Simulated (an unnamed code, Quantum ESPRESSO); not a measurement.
# CsI (Pm-3m): converging a phonon run, part 2 of 2

Aim: how the phonons of CsI (Pm-3m) move with one setting.

Quantum ESPRESSO 7.5; DFT PBEsol, scalar-relativistic, plane waves, PseudoDojo norm-conserving pseudopotentials.

So far. Step 21 (Zone-centre response, ecutrho 700 Ry): The highest optical mode without the LO-TO term lies at 57.8 cm⁻¹, +0.0 from the run before. Step 23 (Linear response at Γ, ecutrho 840 Ry): The highest optical mode without the LO-TO term lies at 57.8 cm⁻¹, +0.0 from the run before.

## 24. The series together: ecutrho/ecutwfc (continued)

No sum rule. Series, by row:

```
ecutrho/ecutwfc  mode 1 (cm⁻¹)  mode 2 (cm⁻¹)  mode 3 (cm⁻¹)  mode 4 (cm⁻¹)  mode 5 (cm⁻¹)  mode 6 (cm⁻¹)  mean ε∞  pressure (GPa)
              4          -1.74          -1.74          -1.74          57.81          57.81          57.81     3.59               0
              6          -1.53          -1.53          -1.53          57.81          57.81          57.81     3.59               0
              8          -1.34          -1.34          -1.34          57.82          57.82          57.82     3.59               0
             10          -1.34          -1.34          -1.34          57.82          57.82          57.82     3.59               0
             12          -1.27          -1.27          -1.27          57.82          57.82          57.82     3.59               0
```

Shifts of the modes along the series. Table of frequency less that of the tightest run, optical mode 1 by ecutrho/ecutwfc:

| ecutrho/ecutwfc | frequency less that of the tightest run, optical mode 1 (cm⁻¹) |
| --- | --- |
| 4.00 | -0.01 |
| 6.00 | -0.01 |
| 8.00 | 0 |
| 10.00 | 0 |
| 12.00 | 0 |

The optical modes lie up to 0.0 cm⁻¹ from the reference run of the series, and 0.00 cm⁻¹ in the run next to it. These are the frequencies of ph.x before the sum rule.

## 25. The same in the unnamed code

The same cell goes through another code at the same cutoff. The files are of one family, but the unnamed code's library holds files of its own making for some heavy elements, so those for I may differ. Its k mesh is centred on Γ.

This step: DFT PBEsol, scalar-relativistic, plane waves, norm-conserving pseudopotentials of its library (PseudoDojo's, some remade) (unnamed code).

File input.yaml:

```yaml
crystal:
  lattice:
    - [4.5079076312, 0.0, 0.0]
    - [0.0, 4.5079076312, 0.0]
    - [0.0, 0.0, 4.5079076312]
  atoms:
    - { symbol: Cs, position: [0.0, 0.0, 0.0] }
    - { symbol: I, position: [0.5, 0.5, 0.5] }
kpoints:
  mp_grid: { grid: [4, 4, 4] }
hamiltonian:
  xc: pbesol
  pseudopotentials: { kind: nc, accuracy: standard }
scf:
  occupations: { method: fixed }
output:
  eigenvalues: true
basis:
  ecutwfc: 952.399
phonons:
  method: dfpt
  dielectric: true
  rigid_motions: translations
```

Run with:

```console
$ dft run input.yaml --threads 2 --pin off --max-ram 4096MiB --backend cpu --events-out ev --progress --plain --runs-dir out
```

Elapsed: 20 s, on 2 threads of AMD EPYC 9R14 (Zen 4), shared host; peak memory 0.84 GiB.

Read from the output:

```
sum-rule residual before enforcement             : 1.33e-4 eV/Å²
miss of the charge sum rule                      : 0.003650 e
estimated error of the dielectric tensor         : 0.01042
estimated error of the Born charges              : 0.01232 e
highest optical zone-centre mode (no LO-TO term) : 57.77 cm⁻¹
lowest optical zone-centre mode                  : 57.77 cm⁻¹
mean high-frequency dielectric constant          : 3.498
largest Born charge in size (third of the trace) : 1.321 e
mean static dielectric constant                  : 7.826
highest mode moved by the LO-TO term             : 86.41 cm⁻¹
```

Transverse modes. Lines of the infrared spectrum (strongest = 100):

```csv
position (cm⁻¹),label,"IR intensity ((D/Å)²/amu), degenerate modes summed, relative"
58,T1u,100
```

The log warns that the force constants on this k mesh are to be taken as unconverged.

## 26. Side by side: QE PseudoDojo and the unnamed code, library NC

Numbers from this step:

```yaml
root_mean_square_difference: 0.06 cm⁻¹
largest_difference: 0.06 cm⁻¹
```

Frequencies side by side, by row:

```csv
q (reciprocal lattice),mode,QE PseudoDojo (cm⁻¹),"unnamed code, library NC (cm⁻¹)"
0 0 0,1,0,0
0 0 0,2,0,0
0 0 0,3,0,0
0 0 0,4,57.83,57.77
0 0 0,5,57.83,57.77
0 0 0,6,57.83,57.77
```

The two runs side by side. Further quantities:

```csv
quantity,QE PseudoDojo,"unnamed code, library NC"
mean ε∞,3.59,3.498
"largest Born charge in size (e; the first before, the second after the charge sum rule)",1.384,1.321
summed IR intensity ((D/Å)²/amu),1.954,1.861
```

At the zone centre the largest difference (acoustic modes at Γ apart) is 0.1 % of the highest mode; the largest Born charge differs by 4.8 %.

## 27. What came out

```
space group after relaxation                                                            : Pm-3m
volume per atom                                                                         : 45.8 Å³
gap on the k-mesh                                                                       : 3.84 eV
highest optical zone-centre mode (no LO-TO term)                                        : 57.8 cm⁻¹
highest mode moved by the LO-TO term (probably not converged in the k mesh)             : 87.0 cm⁻¹
mean high-frequency dielectric constant (probably not converged in the k mesh)          : 3.59
largest Born charge in size (third of the trace) (probably not converged in the k mesh) : 1.38 e
mean static dielectric constant (probably not converged in the k mesh)                  : 8.12
imaginary optical modes at the zone centre (no q mesh in this session)                  : none
shift between the two tightest values of ecutrho/ecutwfc                                : 0 cm⁻¹
largest difference from the unnamed code, library NC                                              : 0.06 cm⁻¹
```

What this shows: The step to the tightest ecutrho/ecutwfc moves no mode (acoustic ones at Γ apart) by more than 0.05 cm⁻¹, and from ecutrho/ecutwfc 4 on these modes hold within 1 cm⁻¹ of the tightest run. Over the series in ecutrho/ecutwfc the highest listed mode runs from 57.8 to 57.8 cm⁻¹. Over the series in alpha_mix the highest listed mode runs from 57.8 to 57.8 cm⁻¹. At the PBEsol level the optical modes of CsI (Pm-3m) at the zone centre (no LO-TO term) lie at 58 cm⁻¹. Along the directions run, the highest mode that the macroscopic field moves lies at 87 cm⁻¹. Lattice motion raises the mean dielectric constant from 3.590 to 8.124. The Born charges miss their sum rule by 0.060 e, a sign that the k mesh or the cutoff is short for the field response. ε∞, the Born charges and what follows from them are probably not converged in the k mesh. The Lyddane-Sachs-Teller relation holds: (ωLO/ωTO)² is 2.26 and ε₀/ε∞ is 2.26. QE PseudoDojo and the unnamed code, library NC agree to 0.06 cm⁻¹ (0.1 % of the highest mode compared) on all solved modes but the acoustic ones at Γ, without the LO-TO term. These are harmonic frequencies at zero temperature: anharmonic shifts and linewidths and thermal expansion are left out. Spin-orbit coupling is left out, which can matter for the heavy elements here. The unnamed code's log warns that force constants on this k mesh are to be taken as unconverged, an error that the frequencies of both programs share.

[Host names and launcher messages were left out of these logs when they were recorded.]

[Logs are printed without paths, hosts, clocks, repeated set-up lines and the standing remarks that a program may print on its own settings, such as how far it seeks lower states.]

[Hosts, paths, dates, database ids (printed as entryN), source tags and the programs' standing remarks are cut or masked in the printed files.]
